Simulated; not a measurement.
# V_P in BP (F-43m), charge −1, part 2 of 2

One charge state (−1) of a vacancy in BP (F-43m), run in a cell of 54 host atoms with 1 P taken out.

Plane-wave PAW DFT, r2SCAN; relaxation and single points of a defect supercell at fixed charge in a uniform background.

So far: The structure; Relaxation, r2SCAN.

**3. Levels and charges at this geometry**

Level of this step: plane-wave PAW DFT, r2SCAN; single point of a charged defect supercell on the structure relaxed with r2SCAN; PAW set soft_1.

This run also reports how far each state near the gap is spread.

Input file qm1.point/input.yaml:

```yaml
crystal:
  checkpoint: "../qm1.relax.run"
  host: checkpoint
total_charge: -1
basis:
  ecutwfc: 500
  xc_grid: 2
hamiltonian:
  xc: r2scan
  pseudopotentials: { kind: paw, paw: { folder: soft_1 } }
kpoints:
  mp_grid: { grid: [2, 2, 2], shift: [0.5, 0.5, 0.5] }
scf:
  occupations: { method: fixed }
  max_iter: 60
output:
  forces: true
  eigenvalues: true
  charged_corrections:
    epsilon: 9.31
    static_epsilon: 9.42
    defect_position: [0.25, 0.583333, 0.583333]
  eigenstates: { localisation: true }
  populations: true
  band_densities: [{ bands: [v1, v1] }, { bands: [c1, c1] }]
  write_density: true
  write_potential: true
  volumetric_format: npy
  elf: true
checkpoint:
  read: "../qm1.relax.run"
  write: "../qm1.point.run"
  compress: false
  write_wavefunctions: false
  write_every: 100000
```

The run is started by

```console
$ dft run input.yaml --threads 4 --pin off --max-ram 7536MiB --backend cpu --events-out ev --progress --plain --runs-dir out
```

Numbers of over 12 decimals in the logs are rounded to 6 here.

The program printed:

```text
[...]
Warning: at least one further symmetry operation maps every atom of the structure, as the run holds it, onto an atom to within 2.70e-5 (fractional), and is not used: no operation is sought that the atoms, as the run holds them, miss by more than 2.00e-5, [...]
crystal.checkpoint: the structure is that of <dir>, a `relax` run, at its step 7: its result, under r2scan at a charge of -1 e; 53 atoms read, 0 with a starting moment; crystal.structure_sha256 for this input is
[...]
Crystal: 53 atoms, lattice volume = 602.196 Å³
Basis set: ecut = 500 eV, 15353 PW (Γ), exchange–correlation on 144×144×144 points (8 copies of the dense FFT grid, shifted against one another)
Bands: 159, of which v1, the nominal top of the filled ones, is band 106 counted from 1 (105 counted from 0)
Symmetry: 1 space group operations
[...]
k-points: 4 of 8 (time reversal used)
[...]
SCF iter   1: F=—  HF=-23974.534935 eV  |F-HF|=—  |Δ(HF+E_count)|=         —  Δρ=1.35e-6  dr2=1.19e-8  dr2_τ=2.70e-10  ethr=1.78e-11  ⟨swp⟩=3.0  Hψ=1486  notcnv=0
[...]
SCF iter   2: F=-23974.534935 eV  HF=-23974.534935 eV  |F-HF|=2.28e-9  |Δ(HF+E_count)|=   3.37e-9  Δρ=8.76e-7  dr2=5.11e-9  dr2_τ=6.08e-11  ethr=5.62e-12  ⟨swp⟩=9.0  Hψ=2968  notcnv=0
SCF 1 converged in 2 iterations: F = -23974.534935 eV  dr2 = 5.11e-9
[...]
SCF converged after 2 iterations
Free energy (F): -23974.534935 eV
[...]
Internal energy: -23974.534935 eV  (E = F + TS)
E sigma→0 (E₀):  -23974.534935 eV
Fermi energy:    10.803459 eV
[...]
--- Forces (eV/Å), atoms counted from 1 ---
  atom   1  B     -0.00078933    -0.00069243    -0.00065863
  atom   2  P     -0.00176793     0.00070907     0.00163715
  [... 3 atoms left out ...]
  atom   6  P     -0.00150036     0.00298228     0.00130788
  [... 6 atoms left out ...]
  atom  13  P     -0.00094490     0.00101003     0.00188160
  [... 2 atoms left out ...]
  atom  16  B     -0.00055390     0.00126617     0.00115401
  [... 4 atoms left out ...]
  atom  21  P      0.00078859     0.00346395    -0.00062374
  [... 3 atoms left out ...]
  atom  25  P     -0.00069076     0.00005481     0.00264552
  [... 2 atoms left out ...]
  atom  28  B      0.00183484    -0.00174927     0.00246442
  [... 3 atoms left out ...]
  atom  32  B      0.00032749     0.00193971    -0.00102870
  [... 1 atom left out ...]
  atom  34  B     -0.00099996     0.00061073    -0.00009525
  [... 12 atoms left out ...]
  atom  47  P      0.00321281    -0.00020512    -0.00037440
  [... 3 atoms left out ...]
  atom  51  P      0.00226895     0.00088606    -0.00042640
  [... 2 atoms left out ...]
  max |Σ_I F_I| component: 1.44e-3 eV/Å
--- Charged-cell corrections in eV (Makov–Payne, q = -1.000 e, ε = 9.310 of the electrons, 9.420 with the ions) ---
[...]
E_corr1          = +0.264504  (monopole, q²α_M/2εL)
  F Makov-Payne    = n/a  (the rows are of the electrons' constant alone; dft place-levels tells what screens the charge)
[...]
--- Band table (eV) ---
[...]
[... further k-points left out ...]
--- Löwdin populations: 53 sites ---
  site symbol       q [e]
     0      B      3.6815
     1      P      4.2752
  [... 3 atoms left out ...]
     5      P      4.2559
  [... 6 atoms left out ...]
    12      P      4.2559
  [... 2 atoms left out ...]
    15      B      3.6361
  [... 4 atoms left out ...]
    20      P      4.2560
  [... 3 atoms left out ...]
    24      P      4.2560
  [... 2 atoms left out ...]
    27      B      3.6360
  [... 3 atoms left out ...]
    31      B      3.6361
  [... 1 atom left out ...]
    33      B      3.6264
  [... 12 atoms left out ...]
    46      P      4.2560
  [... 3 atoms left out ...]
    50      P      4.2559
  [... 2 atoms left out ...]
  spilling = 0.009238 (of n_electrons = 212.000000)
--- Band densities, each state counted as filled ---
  window                                       electrons  max residual (eV)  cut levels
  bands: [v1, v1]                               2.000000             1.7e-9           0
  bands: [c1, c1]                               2.000000             1.9e-5           1
```

The job ended after 20 s (4 threads of Arm Neoverse V2, shared host; peak memory 2.4 GiB; 78 s of CPU time).

From eigenstates.tsv, first k-point; energies on the run's zero. The participation number counts the atoms that a state is spread over, of 53; bands count from 0.

```
spin  band  energy (eV)  occupation  participation  largest share on  share
both   100        8.126        2.00           45.4               B22   0.04
both   101        8.140        2.00           16.5               B28   0.13
both   102        8.262        2.00           42.5               B34   0.07
both   103        8.959        2.00           47.4                B9   0.03
both   104        8.959        2.00           47.4                B9   0.03
both   105       10.803        2.00            7.6               B34   0.34
both   106       11.215        0.00           31.2               B28   0.12
both   107       11.216        0.00           31.2               B16   0.11
both   108       11.433        0.00           47.2               B34   0.04
both   109       11.480        0.00           21.1               B16   0.17
both   110       11.480        0.00           21.2               B28   0.15
```

Under r2SCAN at the first k-point of a 2×2×2 shifted mesh, the highest filled state is spread over 8 of 53 atoms, and the lowest empty one, 0.41 eV above it, is spread over 31 of 53 atoms.

Löwdin populations of the atoms near the centre, and their excess over far atoms of the same element, which can also hold differences between inequivalent host sites (the log counts sites from 0):

```
atom  distance from the centre (Å)  electrons  excess
 B28                          2.00      3.636  -0.039
 B32                          2.00      3.636  -0.039
 B16                          2.00      3.636  -0.039
 B34                          2.06      3.626  -0.049
 P21                          3.12      4.256  -0.021
 P25                          3.12      4.256  -0.021
  P6                          3.12      4.256  -0.021
 P13                          3.12      4.256  -0.021
```

Smooth density of the highest filled band in the ac plane at fractional y = 0.583, through the centre, with atoms of P within 0.45 Å of it.

Ten steps, logarithmic in the rise over the least value, from '0' (0.000 Å⁻³) to '9' (0.072 Å⁻³), each cell a mean:
```
322222466553221012245554223
110001134432111001111233212
210013323431000000000235422
543234554544210011001245544
665435665455431012100245533
787645677545542123321135533
799754689864554235554235543
799874578986444345666534543
689975357898644356666654444
578875334677764236666665324
456665444456655313444455312
234455666554443212222223322
212345688875431012200001123
321235789997641012321000012
332124679998753012332100002
233223566777654113332110001
112222344332333223321110001
001122124544443112211000000
000023434555555423100000000
000014565344445435431000001
110013566422333235654210001
221013566541011125676420011
332103566653100024677641012
333213566654210113566653123
```
Columns run along a (9.5 Å), rows up along c (9.5 Å). Atoms in or near the plane, at fractional coordinates: P at (0.25, 0.25), P at (0.25, 0.91), P at (0.58, 0.25), P at (0.58, 0.58), P at (0.58, 0.92), P at (0.92, 0.25), P at (0.92, 0.58), P at (0.92, 0.91).

Smooth density of the lowest empty band in the ac plane at fractional y = 0.583, through the centre, with atoms of P within 0.45 Å of it.

Values in units of 1e-2 Å⁻³, 13 rows by 16 columns, each cell a mean:
```
0.3 0.4 0.4 0.3 1.6 1.7 0.7 0.2 0.1 0.1 0.1 0.1 0.3 0.5 0.2 0.2
0.3 0.1 0.2 0.4 0.4 0.9 0.4 0.1 0.2 0.1 0.1 0.1 0.1 0.3 0.4 0.2
0.9 0.6 0.4 1.6 2.1 0.8 1.3 0.7 0.1 0.2 0.1 0.1 0.1 0.3 0.5 0.3
1.4 2.0 0.6 1.5 5.9 7.3 1.5 1.3 0.8 0.5 1.0 0.4 0.5 0.5 0.6 0.3
0.9 2.4 1.1 0.3 2.5 8.4 6.9 1.2 0.8 0.8 2.6 1.7 0.8 1.2 0.8 0.5
0.4 0.9 0.9 0.3 0.2 1.5 3.2 2.2 0.7 0.2 1.3 1.4 0.7 0.8 0.4 0.2
0.1 0.2 0.5 0.7 1.0 0.8 0.6 0.6 0.3 0.2 0.4 0.2 0.2 0.2 0.1 0.1
0.2 0.1 0.2 0.5 1.5 2.6 1.8 0.7 0.2 0.1 0.6 0.5 0.1 0.1 0.1 0.1
0.3 0.2 0.1 0.2 0.5 0.8 0.9 0.7 0.5 0.2 0.4 0.4 0.2 0.1 0.1 0.2
0.1 0.1 0.1 0.1 0.3 0.8 0.5 0.4 0.4 0.1 0.3 0.1 0.1 0.1 0.1 0.1
0.1 0.1 0.1 0.5 1.1 1.0 0.5 0.3 0.4 0.3 0.5 0.2 0.1 0.1 0.2 0.1
0.2 0.1 0.2 0.5 0.9 0.8 0.4 0.1 0.1 0.2 0.5 0.7 0.3 0.1 0.1 0.1
0.5 0.6 0.2 0.8 2.2 1.7 0.4 0.1 0.1 0.1 0.2 0.6 0.7 0.4 0.1 0.3
```
Columns run along a (9.5 Å), rows up along c (9.5 Å). Atoms in or near the plane, at fractional coordinates: P at (0.25, 0.25), P at (0.25, 0.91), P at (0.58, 0.25), P at (0.58, 0.58), P at (0.58, 0.92), P at (0.92, 0.25), P at (0.92, 0.58), P at (0.92, 0.91).

Electrostatic potential energy in the ac plane at fractional y = 0.583, through the centre, with atoms of P within 0.45 Å of it. With pseudopotentials it is smooth inside the atoms' cores, unlike the true potential.

Values in eV, 13 rows by 16 columns, each cell a mean:
```
  3   6  -7 -38 -31  -2   6   2 -32 -37 -12   5   6 -17 -38 -23
 -8  10   7 -21 -37 -19   8   9  -9 -34 -30   3  10   1 -29 -37
  2  11  13   9   0  -1   8  11  10   3  -2   6  11  11   6  -4
 -1   9  14  14  11   3   3   7   5   7   2  -1   8   6   6   4
  2   7  13  14  14  10   6   1 -28 -26  -2   1   5 -15 -31 -12
 -5  11  14  14  14  14  13   8 -22 -39 -28   5  10  -6 -37 -38
 -2  10  13  14  14  14  14  13   7  -9 -12   5  11  10  -1 -14
  2   8  10  10   9   5   9  10   9   8   3   4   9   9   9   5
 -2   3  -3 -21  -7   1   1   2 -19 -13   1  -2   4 -10 -17  -1
  1   8  -2 -37 -38 -10   7   4 -30 -40 -21   6   7 -16 -40 -33
 -5  10  10  -5 -25 -14   8  11   1 -22 -21   5  11   7 -16 -28
  4  10  11  10   6   3   8  11  10   8   3   7  11  11   9   4
 -4   4   3  -3   4  -2   0   5  -4   1   2  -4   6   1  -1   4
```
Columns run along a (9.5 Å; values clipped at the 3rd and 97th percentile), rows up along c (9.5 Å). Atoms in or near the plane, at fractional coordinates: P at (0.25, 0.25), P at (0.25, 0.91), P at (0.58, 0.25), P at (0.58, 0.58), P at (0.58, 0.92), P at (0.92, 0.25), P at (0.92, 0.58), P at (0.92, 0.91).

**4. What came out**

| Item | Value |
| --- | --- |
| charge | −1 |
| total moment | none, the run has no spin polarisation |
| energy gained in the first finished relaxation of this state as set up | 1.85 eV, from the randomly displaced start |
| largest displacement from the ideal sites | 0.14 Å |
| atoms nearest to the centre | B 2.00, B 2.00, B 2.00, B 2.06, P 3.12, P 3.12, P 3.12, P 3.12, P 3.12, P 3.12, P 3.13, P 3.13, P 3.13, P 3.13 Å |
| highest filled state at the first k-point | spread over 8 of 53 atoms |
| lowest empty state at the first k-point | 0.41 eV above it, spread over 31 of 53 atoms |

**Reading.** At charge −1 the cell relaxes by 1.85 eV from its start (a figure that depends in part on that start) in its first finished relaxation; after the last one (r2SCAN) atoms stand up to 0.14 Å from the ideal sites; at the first k-point the highest filled state is spread over 8 of 53 atoms and the lowest empty one lies 0.41 eV above it. The energy fell by 1.853 eV from the randomly displaced start; against the sites as typed, B34 ends farthest off, by 0.14 Å, once the mean shift is taken out. Keep in mind: r2SCAN makes the gap too small and tends to spread out bound carriers.

[Logs are printed without paths, hosts, clocks, repeated set-up lines and the standing remarks that a program may print on its own settings, such as how far it seeks lower states.]

[Hosts, paths, dates, database ids (printed as entryN), source tags and the programs' standing remarks are cut or masked in the printed files.]

[A defect's name tells the site on which it was built; relaxed atoms can leave that site.]

[For some hosts the program warned that the k-mesh of the response run may be too coarse for force constants and the static dielectric constant; such warnings are not shown here.]
